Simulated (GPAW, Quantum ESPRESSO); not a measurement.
# Bi2O3 (P-3m1): the O K absorption edge, part 3 of 6

Do two independent programs agree on the O K edge of Bi2O3 (P-3m1)? The same cell and functional are run with XSpectra and with GPAW.

Quantum ESPRESSO 7.5 and GPAW 26.7.0; core-hole supercells, plane-wave PAW LDA.

So far. Step 2 (The field without a hole (Quantum ESPRESSO)): The mesh shows a gap of 1.26 eV, so the hole is first treated in a charged cell, without the excited electron. Step 3 (Spectrum without a core hole, O atom 3 (Quantum …): Main maxima below 24 eV (height): 3.4 eV (3.25), 7.0 eV (0.41), 14.9 eV (1.32), 17.9 eV (0.84) and 21.1 eV (0.91). A K edge sees empty p states on the absorber.

### Step 8. Spectrum with FCH, O atom 3 (Quantum ESPRESSO)

Level of this step: X-ray absorption near-edge structure, plane-wave PAW LDA, one-electron final states by a Lanczos continued fraction (Quantum ESPRESSO).

The Lanczos recursion gives the spectrum without computing empty bands; each polarisation needs a run of its own on the full k mesh. xe0 is set between filled and empty states, and states below it are cut. The file of filecore holds the core orbital, taken from the hole-free data set.

The input, xspectra.in:

```
&input_xspectra
   calculation='xanes_dipole', edge='K'
   prefix='x', outdir='tmp', xiabs=2, xe0=11.3501
   xonly_plot=.false., x_save_file='xanes.sav'
   xniter=3000, xcheck_conv=20, xerror=0.005
   xcoordcrys=.false., xepsilon(1)=1, xepsilon(2)=0, xepsilon(3)=0
/
&plot
   xnepoint=413, xemin=-10, xemax=45, terminator=.true., cut_occ_states=.true.
   xgamma=0.4
/
&pseudos
   filecore='../O.wfc'
/
&cut_occ
   cut_desmooth=0.1, cut_stepl=0.05, cut_stepu=0.05, cut_ierror=1e-5
/
4 4 4 0 0 0
```

xspectra_1.in, as its differences from xspectra.in of step 8:

```diff
@@ -5,3 +5,3 @@
    xniter=3000, xcheck_conv=20, xerror=0.005
-   xcoordcrys=.false., xepsilon(1)=1, xepsilon(2)=0, xepsilon(3)=0
+   xcoordcrys=.false., xepsilon(1)=0, xepsilon(2)=0, xepsilon(3)=1
 /
```

The run is started by

```sh
$ OMP_NUM_THREADS=1 mpirun --oversubscribe --bind-to none -np 4 xspectra.x -nk 4 -in xspectra.in > xspectra.out
```

What it wrote:

```text
     [... banner and references ...]
Reading input_file

     calculation: xanes_dipole

     xepsilon  [cartesian coordinates]:   1.000000   0.000000   0.000000

     xonly_plot: FALSE
        => complete calculation: Lanczos + spectrum plot

     filecore (core-wavefunction file): ../O.wfc

     main plot parameters:
        cut_occ_states: TRUE
        gamma_mode:  constant
        -> using xgamma [eV]:  0.40
        xemin [eV]: -10.00
        xemax [eV]:  45.00
        xnepoint:  413
        xe0 [eV]:  11.350100 (energy zero read in input file)

     WARNING: variable ef_r is obsolete

                      Reading SCF save directory: x.save

     tmp/x.save/

     Exchange-correlation= PZ
                           (   1   1   0   0   0   0   0)

     G-vector sticks info

                           Getting the Fermi energy

     From SCF save directory:
        ehomo [eV]:   10.6925 (highest occupied level)
        elumo [eV]:   12.0077 (lowest occupied level)
        ef    [eV]:   10.6925

     -> ef (in eV) will be written in x_save_file

                           Energy zero of the spectrum

     -> ef will NOT be used as energy zero of the spectrum
       (because xe0 read in input file)

     G-vector sticks info

     bravais-lattice index     =            0
     lattice parameter (alat)  =      12.6130  a.u.
     unit-cell volume          =    1543.1865 (a.u.)^3
     number of atoms/cell      =           15
     number of atomic types    =            3
     number of electrons       =       144.00
     number of Kohn-Sham states=           76
     kinetic-energy cutoff     =      50.0000  Ry
     charge density cutoff     =     510.0000  Ry
     Exchange-correlation= PZ
                           (   1   1   0   0   0   0   0)

     celldm(1)=  12.612973  celldm(2)=   0.000000  celldm(3)=   0.000000
     celldm(4)=   0.000000  celldm(5)=   0.000000  celldm(6)=   0.000000

     crystal axes: (cart. coord. in units of alat)
               a(1) = (  -0.866025   0.500000   0.000000 )
               a(2) = (  -0.866025  -0.500000   0.000000 )
               a(3) = (   0.577350   0.000000   0.888046 )

     reciprocal axes: (cart. coord. in units 2 pi/alat)
               b(1) = ( -0.577350  1.000000  0.375356 )
               b(2) = ( -0.577350 -1.000000  0.375356 )
               b(3) = (  0.000000  0.000000  1.126068 )

     PseudoPot. #1 for Bi:     Pseudo is Projector augmented-wave + core cor, Zval = 15.0

     ../pp/O.lda-n-kjpaw-1sch.UPF
     Pseudo is Projector augmented-wave + core cor, Zval =  7.0
     Shape of augmentation charge: PSQ
     Using radial grid of 1095 points,  4 beta functions with:
                l(1) =   0
                l(2) =   0
                l(3) =   1
                l(4) =   1
     Q(r) pseudized with 0 coefficients

     ../pp/O.lda-n-kjpaw.UPF
     Pseudo is Projector augmented-wave + core cor, Zval =  6.0
     Shape of augmentation charge: PSQ
     Using radial grid of 1095 points,  4 beta functions with:
                l(1) =   0
                l(2) =   0
                l(3) =   1
                l(4) =   1
     Q(r) pseudized with 0 coefficients

     atomic species   valence    mass     pseudopotential
     Bi               15.00     1.00000     Bi( 1.00)
     O0                7.00     1.00000     O ( 1.00)
     O                 6.00     1.00000     O ( 1.00)

      6 Sym. Ops., with inversion, found

   Cartesian axes

     site n.     atom                  positions (alat units)
         1        Bi     tau(   1) = (  -0.8660254  -0.1666667   0.2162548  )
         2        Bi     tau(   2) = (  -0.5773503   0.3333333   0.2162548  )
         3        Bi     tau(   3) = (  -0.2886751  -0.1666667   0.2162548  )
         4        Bi     tau(   4) = (  -0.5773503  -0.3333333   0.6717910  )
         5        Bi     tau(   5) = (  -0.2886751   0.1666667   0.6717910  )
         6        Bi     tau(   6) = (  -0.8660254   0.1666667   0.6717910  )
         7        O0     tau(   7) = (   0.0000000   0.0000000   0.0000000  )
[...]
k(    3) = (   0.0000000   0.0000000   0.5630340), wk =   0.0312500
        k(    4) = (   0.0000000   0.0000000   0.8445510), wk =   0.0312500
        k(    5) = (  -0.1443376  -0.2500000   0.0938390), wk =   0.0312500
[...]
k(   62) = (  -0.8660254   0.0000000   0.8445510), wk =   0.0312500
        k(   63) = (  -0.8660254   0.0000000   1.1260680), wk =   0.0312500
        k(   64) = (  -0.8660254   0.0000000   1.4075851), wk =   0.0312500

     Dense  grid:   300003 G-vectors     FFT dimensions: (  96,  96, 100)

     Smooth grid:    73785 G-vectors     FFT dimensions: (  60,  60,  64)

     The potential is recalculated from file :
     tmp/x.save/charge-density

     Starting wfcs are   90 atomic wfcs
     Checking if some PAW data can be deallocated...

               Reading core wavefunction file for the absorbing atom

     ../O.wfc successfully read

                              Attributing the PAW radii
                     for the absorbing atom [units: Bohr radius]

        PAW proj 1: r_paw(l= 0)= 1.95  (1.5*r_cut)
        PAW proj 2: r_paw(l= 0)= 1.95  (1.5*r_cut)
        PAW proj 3: r_paw(l= 1)= 2.03  (1.5*r_cut)
        PAW proj 4: r_paw(l= 1)= 2.03  (1.5*r_cut)

        NB: The calculation will not necessary use all these r_paw values.
            - For a edge in the electric-dipole approximation,
              only the r_paw(l=1) values are used.
            - For a K edge in the electric-quadrupole approximation,
              only the r_paw(l=2) values are used.

            - For a L2 or L3 edge in the electric-quadrupole approximation,

              all projectors (s, p and d) are used.

                          Starting XANES calculation
                     in the electric dipole approximation

     Method of calculation based on the Lanczos recursion algorithm
        - STEP 1: Construction of a kpoint-dependent Lanczos basis,
          in which the Hamiltonian is tridiagonal (each 'iter'
          corresponds to the calculation of one more Lanczos vector)
        - STEP 2: Calculation of the cross-section as a continued fraction
          averaged over the k-points.

     ... Begin STEP 1 ...

        Radial transition matrix element(s) used in the calculation of the
        initial vector of the Lanczos basis (|tilde{phi}_abs> normalized)
        | For PAW proj. (l=1) #1: radial matrix element =   0.161351071
        | For PAW proj. (l=1) #2: radial matrix element =   0.207521030

NB: the    16 k-point are not all listed below because npool=  4
        |-------------------------------------------------------------
        ! k-point #     1:  ( 0.0000,  0.0000,  0.0000),  0.0312,   1
        |-------------------------------------------------------------
 okvan= T
        |   Norm of the initial Lanczos vector: 0.11106344E+00
        |   Estimated error at iter     20:   1.00557639
        |   Estimated error at iter     40:   0.44291698
        |   Estimated error at iter     60:   0.46310367
        |   Estimated error at iter     80:   0.15622524
        |   Estimated error at iter    100:   0.05157228
[...]
!   => CONVERGED at iter    300 with error=  0.00327424
        |-------------------------------------------------------------
        ! k-point #     2:  ( 0.0000,  0.0000,  0.2815),  0.0312,   1
        |-------------------------------------------------------------
 okvan= T
        |   Norm of the initial Lanczos vector: 0.11105865E+00
[...]
!   => CONVERGED at iter    240 with error=  0.00379000
        |-------------------------------------------------------------
     [... 13 further k-points ...]
        ! k-point #    16:  (-0.4330, -0.7500,  1.1261),  0.0312,   1
        |-------------------------------------------------------------
 okvan= T
        |   Norm of the initial Lanczos vector: 0.11105790E+00
[...]
|   Estimated error at iter    400:   0.00701863
        |   Estimated error at iter    420:   0.00610148
        |   Estimated error at iter    440:   0.00601731
        !   => CONVERGED at iter    460 with error=  0.00458940

     Results of STEP 1 successfully written in x_save_file
     x_save_file name:
     ->  xanes.sav
     x_save_file version:  2

     ... End STEP 1 ...

     ... Begin STEP 2 ...

     The spectrum is calculated using the following parameters:
        xe0 [eV]:   11.3501
        the occupied states are elimintate from the spectrum
        xemin [eV]: -10.00
        xemax [eV]:  45.00
        xnepoint:  413
        constant broadening parameter [eV]:    0.400
        Core level energy [eV]:  -543.1
         (from electron binding energy of neutral atoms in X-ray data booklet)

     Cross-section successfully written in xanes.dat

     ... End STEP 2 ...

                                END JOB XSpectra
```

It took 2.5 min on 4 MPI ranks of Arm Neoverse V2, shared host; peak memory 0.37 GiB.

The O K spectrum, O atom 3, full core hole (charged cell) (energy from the lowest empty level; intensity scaled to a mean of 1 over the first 20 eV; the points at xe0, where the cut of filled states can leave a spike, are interpolated; polarised curves are means over the symmetry-equivalent atoms):

| E (eV) | isotropic | ε ⊥ c | ε ∥ c |
| --- | --- | --- | --- |
| -2.0 | 0.06 | 0.06 | 0.06 |
| -1.0 | 0.11 | 0.11 | 0.11 |
| 0.0 | 0.25 | 0.23 | 0.28 |
| 1.0 | 0.94 | 0.89 | 1.05 |
| 2.0 | 1.74 | 1.92 | 1.37 |
| 3.0 | 2.87 | 2.99 | 2.64 |
| 4.0 | 1.98 | 1.70 | 2.54 |
| 5.0 | 0.93 | 0.84 | 1.10 |
| 6.0 | 0.27 | 0.25 | 0.31 |
| 7.0 | 0.28 | 0.24 | 0.35 |
| 8.0 | 0.33 | 0.24 | 0.50 |
| 9.0 | 0.24 | 0.22 | 0.27 |
| 10.0 | 0.44 | 0.39 | 0.54 |
| 11.0 | 0.74 | 0.64 | 0.93 |
| 12.0 | 1.03 | 0.86 | 1.37 |
| 13.0 | 1.37 | 1.21 | 1.70 |
| 14.0 | 1.36 | 1.60 | 0.89 |
| 15.0 | 1.46 | 1.81 | 0.78 |
| 16.0 | 1.00 | 1.24 | 0.50 |
| 17.0 | 0.82 | 1.01 | 0.45 |
| 18.0 | 0.92 | 1.03 | 0.71 |
| 19.0 | 0.79 | 0.63 | 1.10 |
| 20.0 | 0.93 | 0.74 | 1.32 |
| 21.0 | 1.12 | 1.16 | 1.06 |
| 22.0 | 0.85 | 0.84 | 0.86 |
| 23.0 | 0.73 | 0.71 | 0.78 |
| 24.0 | 1.04 | 1.01 | 1.11 |
| 25.0 | 1.51 | 1.23 | 2.09 |
| 26.0 | 0.89 | 0.83 | 1.00 |
| 27.0 | 0.43 | 0.47 | 0.35 |
| 28.0 | 0.49 | 0.55 | 0.37 |
| 29.0 | 0.63 | 0.68 | 0.55 |
| 30.0 | 0.59 | 0.55 | 0.66 |
| 31.0 | 0.71 | 0.62 | 0.88 |
| 32.0 | 0.72 | 0.71 | 0.72 |

Main maxima below 24 eV (height): 3.0 eV (2.88), 7.6 eV (0.35), 13.5 eV (1.42), 14.8 eV (1.48), 17.9 eV (0.92) and 21.1 eV (1.14). 

The hole costs E(hole) − E(ground) = 520.60 eV, and the lowest empty level of the hole cell lies at 12.01 eV, which puts the zero at 532.61 eV. One term is added: -8.83 eV, since the hole is spin-paired here and a spin-polarised one costs that much less in the free atom (computed apart). The photon energy is then 523.78 eV. The functional and the charged cell's background leave an error in such absolute values: in the free atom LDA prices this hole 4.1 eV below PBE (computed apart), and PBE is itself good to a few eV.

### Step 9. Another broadening

The final state's lifetime shortens with energy, so measured features broaden above the edge; the saved Lanczos coefficients are redrawn with a width that grows.

The input, xspectra_plot.in:

```
&input_xspectra
   calculation='xanes_dipole', edge='K'
   prefix='x', outdir='tmp', xiabs=2, xe0=11.3501
   xonly_plot=.true., x_save_file='xanes.sav'
   xniter=3000, xcheck_conv=20, xerror=0.005
   xcoordcrys=.false., xepsilon(1)=1, xepsilon(2)=0, xepsilon(3)=0
/
&plot
   xnepoint=413, xemin=-10, xemax=45, terminator=.true., cut_occ_states=.true.
   gamma_mode='variable', gamma_energy(1)=4, gamma_energy(2)=25, gamma_value(1)=0.3, gamma_value(2)=2.5
/
&pseudos
   filecore='../O.wfc'
/
&cut_occ
   cut_desmooth=0.1, cut_stepl=0.05, cut_stepu=0.05, cut_ierror=1e-5
/
4 4 4 0 0 0
```

The run is started by

```sh
$ OMP_NUM_THREADS=1 xspectra.x -in xspectra_plot.in > xspectra_plot.out
```

What it wrote:

```text
     [... banner and references ...]
Reading input_file
     -------------------------------------------------------------------------

     calculation: xanes_dipole

     xonly_plot: TRUE
        => only the spectrum plot

     main plot parameters:
        cut_occ_states: TRUE
        gamma_mode:  variable
        -> first, constant up to point ( 4.00, 0.30) [eV]
        -> then, linear up to point (25.00, 2.50) [eV]
        -> finally, constant up to xemax
        xemin [eV]: -10.00
        xemax [eV]:  45.00
        xnepoint:  413
[...]
xemin [eV]: -10.00
        xemax [eV]:  45.00
        xnepoint:  413
        energy-dependent broadening parameter:
         -> first, constant up to point ( 4.00, 0.30) [eV]
         -> then, linear up to point (25.00, 2.50) [eV]
         -> finally, constant up to xemax
        Core level energy [eV]:  -543.1
         (from electron binding energy of neutral atoms in X-ray data booklet)

     Cross-section successfully written in xanes.dat

     -------------------------------------------------------------------------
                                END JOB XSpectra
     -------------------------------------------------------------------------
[key lines of the parts left out:]
Fermi level [eV]:  10.6925
```

Wall time 2.2 s (1 MPI rank); peak memory 0.04 GiB.

With a Lorentzian half width 0.3 eV up to 4 eV, rising linearly to 2.5 eV at 25 eV (counted from xe0, 0.7 eV below the zero used here), the maxima are 3.0 eV (3.17) and 14.0 eV (1.17).

### Step 10. Supercell with XCH, O atom 3 (Quantum ESPRESSO)

The holes are 6.7 Å apart. The excited electron is kept in the cell, where it fills the lowest empty states and screens the hole.

Changed against the first core-hole run: core hole to XCH.

The input, scf.in:

```
&control
   calculation='scf', prefix='x', pseudo_dir='../pp', outdir='tmp', tprnfor=.true.
/
&system
   ibrav=0, nat=15, ntyp=3, nbnd=90
   ecutwfc=50, ecutrho=510
   occupations='smearing', smearing='gaussian', degauss=0.003
/
&electrons
   conv_thr=1.5e-07, electron_maxstep=120
   mixing_beta=0.5
/
ATOMIC_SPECIES
Bi 1.0 Bi.lda-dn-kjpaw.UPF
O0 1.0 O.lda-n-kjpaw-1sch.UPF
O 1.0 O.lda-n-kjpaw.UPF
CELL_PARAMETERS angstrom
  -5.78028475 3.33724896 0.00000000
  -5.78028475 -3.33724896 0.00000000
  3.85352317 0.00000000 5.92725986
ATOMIC_POSITIONS crystal
Bi   0.41450588 0.74783922 0.24351765
Bi   0.74783922 0.08117255 0.24351765
Bi   0.08117255 0.41450588 0.24351765
Bi   0.25216078 0.91882745 0.75648235
Bi   0.58549412 0.25216078 0.75648235
Bi   0.91882745 0.58549412 0.75648235
O0   0.00000000 0.00000000 0.00000000
O    0.33333333 0.33333333 0.00000000
O    0.66666667 0.66666667 0.00000000
O    0.54383957 0.87717290 0.63151871
O    0.87717290 0.21050624 0.63151871
O    0.21050624 0.54383957 0.63151871
O    0.12282710 0.78949376 0.36848129
O    0.45616043 0.12282710 0.36848129
O    0.78949376 0.45616043 0.36848129
K_POINTS automatic
4 4 4 0 0 0
```

The run is started by

```sh
$ OMP_NUM_THREADS=1 mpirun --oversubscribe --bind-to none -np 4 pw.x -nk 4 -in scf.in > scf.out
```

What it wrote:

```text
     [... banner and references ...]
[banner, memory and clock lines left out]
using ibrav=0 with symmetry is DISCOURAGED, use correct ibrav instead

     G-vector sticks info

     bravais-lattice index     =            0
     lattice parameter (alat)  =      12.6130  a.u.
     unit-cell volume          =    1543.1865 (a.u.)^3
     number of atoms/cell      =           15
     number of atomic types    =            3
     number of electrons       =       145.00
     number of Kohn-Sham states=           90
     kinetic-energy cutoff     =      50.0000  Ry
     charge density cutoff     =     510.0000  Ry
     scf convergence threshold =      1.5E-07
     mixing beta               =       0.5000
     number of iterations used =            8  plain     mixing
     Exchange-correlation= SLA  PZ   NOGX NOGC
                           (   1   1   0   0   0   0   0)

     celldm(1)=  12.612973  celldm(2)=   0.000000  celldm(3)=   0.000000
     celldm(4)=   0.000000  celldm(5)=   0.000000  celldm(6)=   0.000000

     crystal axes: (cart. coord. in units of alat)
               a(1) = (  -0.866025   0.500000   0.000000 )
               a(2) = (  -0.866025  -0.500000   0.000000 )
               a(3) = (   0.577350   0.000000   0.888046 )

     reciprocal axes: (cart. coord. in units 2 pi/alat)
               b(1) = ( -0.577350  1.000000  0.375356 )
               b(2) = ( -0.577350 -1.000000  0.375356 )
               b(3) = (  0.000000  0.000000  1.126068 )

     PseudoPot. #1 for Bi:     Pseudo is Projector augmented-wave + core cor, Zval = 15.0

     ../pp/O.lda-n-kjpaw-1sch.UPF
     Pseudo is Projector augmented-wave + core cor, Zval =  7.0
[...]
iteration # 13     ecut=    50.00 Ry     beta= 0.50
     Davidson diagonalization with overlap
     ethr =  1.98E-10,  avg # of iterations =  4.0

     End of self-consistent calculation

          k = 0.0000 0.0000 0.0000 (  9199 PWs)   bands (ev):

   -11.5293 -11.5293 -11.5279 -11.5279 -11.5162 -11.4713 -11.3903 -11.3903
   -11.3868 -11.3860 -11.3840 -11.3840 -11.3699 -11.3699 -11.3587 -11.3587
   -11.3531 -11.3448 -11.3448 -11.3424 -11.3405 -11.3293 -11.3103 -11.2965
[...]
13.1708  14.1304  14.1304  14.4051  14.7109  14.8490  14.8490  15.1104
    15.1104  15.4705  15.4705  15.9117  16.4008  16.4008  16.4164  16.4164
    16.4564  16.5120

     [... bands of 13 further k-points ...]

     the Fermi energy is    12.6691 ev

!    total energy              =   -5678.63447231 Ry
     total all-electron energy =   -259541.077620 Ry
     estimated scf accuracy    <       0.00000008 Ry
     smearing contrib. (-TS)   =      -0.00030537 Ry
     internal energy E=F+TS    =   -5678.63416694 Ry

     The total energy is F=E-TS. E is the sum of the following terms:
     one-electron contribution =    -254.14846708 Ry
     hartree contribution      =     248.60321538 Ry
     xc contribution           =    -260.73932505 Ry
     ewald contribution        =    -933.04719935 Ry
     one-center paw contrib.   =   -4479.30239083 Ry

     convergence has been achieved in  13 iterations

     Forces acting on atoms (cartesian axes, Ry/au):

     atom    1 type  1   force =     0.00000508    0.04020800    0.00685834
     atom    2 type  1   force =     0.03481861   -0.02010840    0.00685834
     atom    3 type  1   force =    -0.03482369   -0.02009960    0.00685834
[...]
atom   14 type  3   force =    -0.00764247    0.00314322   -0.01118912
     atom   15 type  3   force =     0.00109913   -0.00819018   -0.01118912

     Total force =     0.105564     Total SCF correction =     0.000462

     XML data file, charge density, pseudopotentials, collected wavefunctions
```

The job ended after 1.8 min (4 MPI ranks; peak memory 0.5 GiB; 7 min of CPU time).

Energy with the hole: -3531236.255 eV, cores included.

### Step 11. Excitation energy, O atom 3 (Quantum ESPRESSO)

With the excited electron kept in the cell the system stays neutral, and the energy difference is an excitation energy by itself. In a small cell that electron takes up a good share of the lowest empty band, or all of one, which shifts the value from the true onset.

The total-energy difference is 533.13 eV. With the free-atom term of -8.83 eV for this edge, the photon energy is 524.30 eV.

(Part 3 of 6 ends here.)

[Banner, clock and machine lines of the logs are left out without a mark of their own.]

[Logs are printed without paths, hosts, clocks, repeated set-up lines and the standing remarks that a program may print on its own settings, such as how far it seeks lower states.]

[Hosts, paths, dates, database ids (printed as entryN), source tags and the programs' standing remarks are cut or masked in the printed files.]

[Lists of maxima count a maximum above −3 eV only where it reaches 4 % of the highest in the window and stands out from its surroundings by 2 % of it (1.5 % where it reaches 55 %); shoulders and weaker maxima are passed over, and of the rest the first, up to two pre-edge ones and the few strongest are named.]
